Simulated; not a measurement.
# Collinear magnetic orders of Rb2CrCl4

Does Rb2CrCl4 prefer parallel or opposed moments?

Calculated with an electronic-structure code; PBEsol with U = 3.5 eV on Cr d; plane-wave spin-polarised DFT, collinear, default PAW files, self-consistent single point.

Most raw output is cut from this account.

## 1. The starting structure

It takes space group C2/m (No. 12, monoclinic). Conventional cell: a = 7.117 Å, b = 7.117 Å, c = 8.675 Å, α = 90.00°, β = 113.24°, γ = 90.00°. Rb has 9 Cl at 3.30 to 3.57 Å nearest. Cr has 6 Cl at 2.44 to 2.52 Å nearest. Cl has 2 Cr at 2.52 Å and 4 Rb at 3.36 Å nearest. Cl has 1 Cr at 2.44 Å and 5 Rb at 3.30 to 3.57 Å nearest. Farther neighbours and most contacts between anions are not listed.

Structure file:

```cif
data_structure
_symmetry_space_group_name_H-M 'P 1'
_symmetry_Int_Tables_number 1
_cell_length_a 5.0324
_cell_length_b 5.0324
_cell_length_c 8.6751
_cell_angle_alpha 106.204
_cell_angle_beta 106.204
_cell_angle_gamma 89.993
_cell_volume 201.87
loop_
_atom_site_label
_atom_site_type_symbol
_atom_site_fract_x
_atom_site_fract_y
_atom_site_fract_z
_atom_site_occupancy
Rb1 Rb 0.36511 0.36511 0.71981 1
Rb2 Rb 0.63489 0.63489 0.28019 1
Cr3 Cr 0.00000 0.00000 0.00000 1
Cl4 Cl 0.50000 0.00000 0.00000 1
Cl5 Cl 0.14624 0.14624 0.30662 1
Cl6 Cl 0.00000 0.50000 0.00000 1
Cl7 Cl 0.85376 0.85376 0.69338 1
```

## 2. Order 1, typed as ferro +

The density is converged from the given moments; the state reached depends on that start.

All moments start parallel, the simplest order.

Input file input.yaml:

```yaml
crystal:
  lattice:
    - [3.558705944, -3.5582509, 0.0]
    - [3.558705944, 3.5582509, 0.0]
    - [-3.4234765425, 0.0, 7.971010517]
  atoms:
    - { symbol: Rb, position: [0.3651132, 0.3651132, 0.71980565] }
    - { symbol: Rb, position: [0.6348868, 0.6348868, 0.28019435] }
    - { symbol: Cr, position: [0.0, 0.0, 0.0], spin: 3.0 }
    - { symbol: Cl, position: [0.5, 0.0, 0.0] }
    - { symbol: Cl, position: [0.14623698, 0.14623698, 0.30661612] }
    - { symbol: Cl, position: [0.0, 0.5, 0.0] }
    - { symbol: Cl, position: [0.85376302, 0.85376302, 0.69338388] }
magnetization:
  spin_polarized: true
kpoints:
  mp_grid: { grid: [6, 6, 4] }
hamiltonian:
  xc: pbesol
  hubbard:
    sites: [{ species: Cr, l: d, u_eff: 3.5 }]
    projectors: ortho-atomic
scf:
  occupations: { method: fermi_dirac, width: 0.02 }
checkpoint:
  write: ground.run
  compress: false
  write_wavefunctions: false
  write_every: 100000
```

On the command line:

```sh
$ dft run input.yaml --threads 4 --pin off --max-ram 8192MiB --backend cpu --events-out ev --progress --plain --runs-dir out
```

Wall time 97 s (4 threads of Arm Neoverse V2, shared host); peak memory 2.5 GiB.

Site moment by atom:

| atom | site moment (μB) |
| --- | --- |
| Rb1 | 0.00 |
| Rb2 | 0.00 |
| Cr3 | 3.49 |
| Cl4 | 0.01 |
| Cl5 | -0.03 |
| Cl6 | 0.01 |
| Cl7 | -0.03 |

The run ends ferromagnetic, with moments up to 3.49 μB.

## 3. Run 2 (antiferro q=(1/2,1/2,0) +−)

Wavevectors q are in fractions of the reciprocal vectors of the first cell as typed.

Now an order with opposed moments, at the same cutoff and smearing.

The shells start from the occupation matrices of the lowest run so far, in the hope that the orders share one orbital state.

This order needs a doubled cell of 14 atoms.

Input file input.yaml:

```yaml
crystal:
  lattice:
    - [7.117411888, -7.1165018, 0.0]
    - [7.117411888, 0.0, 0.0]
    - [-3.4234765425, 0.0, 7.971010517]
  atoms:
    - { symbol: Rb, position: [0.0, 0.3651132, 0.71980565] }
    - { symbol: Rb, position: [0.5, 0.3651132, 0.71980565] }
    - { symbol: Rb, position: [0.0, 0.6348868, 0.28019435] }
    - { symbol: Rb, position: [0.5, 0.6348868, 0.28019435] }
    - { symbol: Cr, position: [0.0, 0.0, 0.0], spin: 3.0 }
    - { symbol: Cr, position: [0.5, 0.0, 0.0], spin: -3.0 }
    - { symbol: Cl, position: [0.25, 0.0, 0.0] }
    - { symbol: Cl, position: [0.75, 0.0, 0.0] }
    - { symbol: Cl, position: [0.0, 0.14623698, 0.30661612] }
    - { symbol: Cl, position: [0.5, 0.14623698, 0.30661612] }
    - { symbol: Cl, position: [0.75, 0.5, 0.0] }
    - { symbol: Cl, position: [0.25, 0.5, 0.0] }
    - { symbol: Cl, position: [0.0, 0.85376302, 0.69338388] }
    - { symbol: Cl, position: [0.5, 0.85376302, 0.69338388] }
magnetization:
  spin_polarized: true
kpoints:
  mp_grid: { grid: [3, 6, 4] }
hamiltonian:
  xc: pbesol
  hubbard:
    occupation_matrices:
      a2_more:
        matrix:
          - [0.3191, -0.0022, 0.0, 0.0001, 0.0]
          - [-0.0022, 0.9922, 0.0, 0.0, 0.0]
          - [0.0, 0.0, 0.9922, 0.0, 0.0]
          - [0.0001, 0.0, 0.0, 0.9935, 0.0]
          - [0.0, 0.0, 0.0, 0.0, 0.9494]
      a2_less:
        matrix:
          - [0.1371, 0.0003, 0.0, 0.0, 0.0]
          - [0.0003, 0.0417, 0.0, 0.0001, 0.0]
          - [0.0, 0.0, 0.0417, 0.0, 0.0]
          - [0.0, 0.0001, 0.0, 0.0349, 0.0]
          - [0.0, 0.0, 0.0, 0.0, 0.0957]
    sites:
      - { site: 4, l: d, u_eff: 3.5, starting_ns: [{ spin: up, occupation_matrix: a2_more }, { spin: down, occupation_matrix: a2_less }] }
      - { site: 5, l: d, u_eff: 3.5, starting_ns: [{ spin: up, occupation_matrix: a2_less }, { spin: down, occupation_matrix: a2_more }] }
    projectors: ortho-atomic
scf:
  occupations: { method: fermi_dirac, width: 0.02 }
  lower_state_search: "off"
checkpoint:
  write: ground.run
  compress: false
  write_wavefunctions: false
  write_every: 100000
```

Wall time 21 s (4 threads); peak memory 2.1 GiB.

Site moment by atom:

| atom | site moment (μB) |
| --- | --- |
| Rb1 | 0.00 |
| Rb2 | 0.00 |
| Rb3 | 0.00 |
| Rb4 | 0.00 |
| Cr5 | 3.44 |
| Cr6 | -3.44 |
| Cl7 | 0.00 |
| Cl8 | 0.00 |
| Cl9 | -0.02 |
| Cl10 | 0.02 |
| Cl11 | 0.00 |
| Cl12 | 0.00 |
| Cl13 | -0.02 |
| Cl14 | 0.02 |

The run ends antiferromagnetic, with moments up to 3.44 μB, 4.83 meV an atom above the first run in free energy.

## 4. Start 3: antiferro q=(0,1/2,0) +−

To compare like with like, the orbital state of the lowest run so far is carried over.

The cell is doubled to 14 atoms to hold this order.

This run holds the same structure in another cell (a 10.065 → 5.032 Å, b 7.117 → 10.065 Å, α 113.2 → 106.2°, γ 45.0 → 90.0°).

input.yaml, the sections that differ from step 3:

```yaml
crystal:
  lattice:
    - [3.558705944, -3.5582509, 0.0]
    - [7.117411888, 7.1165018, 0.0]
    - [-3.4234765425, 0.0, 7.971010517]
  atoms:
    - { symbol: Rb, position: [0.3651132, 0.1825566, 0.71980565] }
    - { symbol: Rb, position: [0.3651132, 0.6825566, 0.71980565] }
    - { symbol: Rb, position: [0.6348868, 0.3174434, 0.28019435] }
    - { symbol: Rb, position: [0.6348868, 0.8174434, 0.28019435] }
    - { symbol: Cr, position: [0.0, 0.0, 0.0], spin: 3.0 }
    - { symbol: Cr, position: [0.0, 0.5, 0.0], spin: -3.0 }
    - { symbol: Cl, position: [0.5, 0.0, 0.0] }
    - { symbol: Cl, position: [0.5, 0.5, 0.0] }
    - { symbol: Cl, position: [0.14623698, 0.07311849, 0.30661612] }
    - { symbol: Cl, position: [0.14623698, 0.57311849, 0.30661612] }
    - { symbol: Cl, position: [0.0, 0.25, 0.0] }
    - { symbol: Cl, position: [0.0, 0.75, 0.0] }
    - { symbol: Cl, position: [0.85376302, 0.42688151, 0.69338388] }
    - { symbol: Cl, position: [0.85376302, 0.92688151, 0.69338388] }
kpoints:
  mp_grid: { grid: [6, 3, 4] }
# magnetization, hamiltonian, scf, checkpoint: as in step 3
```

Wall time 26 s (4 threads); peak memory 2.3 GiB.

Site moment by atom:

| atom | site moment (μB) |
| --- | --- |
| Rb1 | 0.00 |
| Rb2 | 0.00 |
| Rb3 | 0.00 |
| Rb4 | 0.00 |
| Cr5 | 3.46 |
| Cr6 | -3.46 |
| Cl7 | 0.01 |
| Cl8 | -0.01 |
| Cl9 | -0.02 |
| Cl10 | 0.02 |
| Cl11 | 0.00 |
| Cl12 | 0.00 |
| Cl13 | 0.02 |
| Cl14 | -0.02 |

The run ends antiferromagnetic, with moments up to 3.46 μB, 2.28 meV an atom above the first run in free energy.

## 5. The states side by side

Lowest of the starts tried; no proof of the ground state. Ranking, by row:

| typed order | final state | order kept | energy over the lowest (meV an atom) | energy (meV a magnetic atom) | largest moment (μB) | net moment (μB a cell) | atoms |
| --- | --- | --- | --- | --- | --- | --- | --- |
| ferro + | ferromagnetic | yes | 0 | 0 | 3.49 | 4 | 7 |
| antiferro q=(0,1/2,0) +- | antiferromagnetic | yes | 2.284 | 15.99 | 3.459 | 0 | 14 |
| antiferro q=(1/2,1/2,0) +- | antiferromagnetic | yes | 4.83 | 33.81 | 3.437 | 0 | 14 |

## 6. Check by the couplings

Couplings from a run on the lowest state (constrained moments), the nearest shells, then any above a tenth of the largest J:

| pair | distance (Å) | mean J (meV) | range within the shell (meV) |
| --- | --- | --- | --- |
| Cr–Cr | 5.03 | 9.87 | 0 |
| Cr–Cr | 7.12 | 0.489 | 0 |
| Cr–Cr | 8.68 | 0.0141 | 0 |
| Cr–Cr | 8.73 | 0.0123 | 0 |
| Cr–Cr | 8.79 | 0.0110 | 0 |
| Cr–Cr | 10.06 | -0.191 | 0 |
| Cr–Cr | 11.18 | -0.00101 | 0 |
| Cr–Cr | 11.22 | -8.5e-4 | 0 |

With E = −Σ J e·e over ordered pairs, summed pair by pair out to 11.31 Å, the orders cost (meV a magnetic atom):

| typed order | self-consistent | from the couplings |
| --- | --- | --- |
| ferro + | 0.0 | 0.0 |
| antiferro q=(0,1/2,0) +- | 16.0 | 43.8 |
| antiferro q=(1/2,1/2,0) +- | 33.8 | 79.6 |

## 7. What came out

- lowest state found: ferromagnetic (typed ferro +)
- largest site moment in that state: 3.49 μB
- net moment a cell in that state: 4 μB
- next state: antiferromagnetic, 16.0 meV a magnetic atom higher

In words: Of the runs that finished, the ferromagnetic state from the start «ferro +» lies lowest, with moments up to 3.49 μB, 16 meV a magnetic atom below the next, an antiferromagnetic state. The moments on Cr change by no more than 2 % between the orders, so they keep their size. The couplings rank the orders as the self-consistent runs do, but miss their sizes by more than the largest.

Caveats: Only 3 distinct collinear end states were compared; further patterns, canted and longer-period orders are not in the ranking. The cell is a computed entry of a database, at its computed volume; whether it is the phase that this substance takes at low temperature was not checked, so the results belong to this structure alone.

[Logs and program files are shortened in this print: banners, set-up blocks, solver, clock and traceback lines can be left out without a mark of their own.]

[Logs are printed without paths, hosts, clocks, repeated set-up lines and the standing remarks that a program may print on its own settings, such as how far it seeks lower states.]

[Hosts, paths, dates, database ids (printed as entryN), source tags and the programs' standing remarks are cut or masked in the printed files.]

[Where a cell is said to come from a database of computed structures, the database is the Materials Project.]
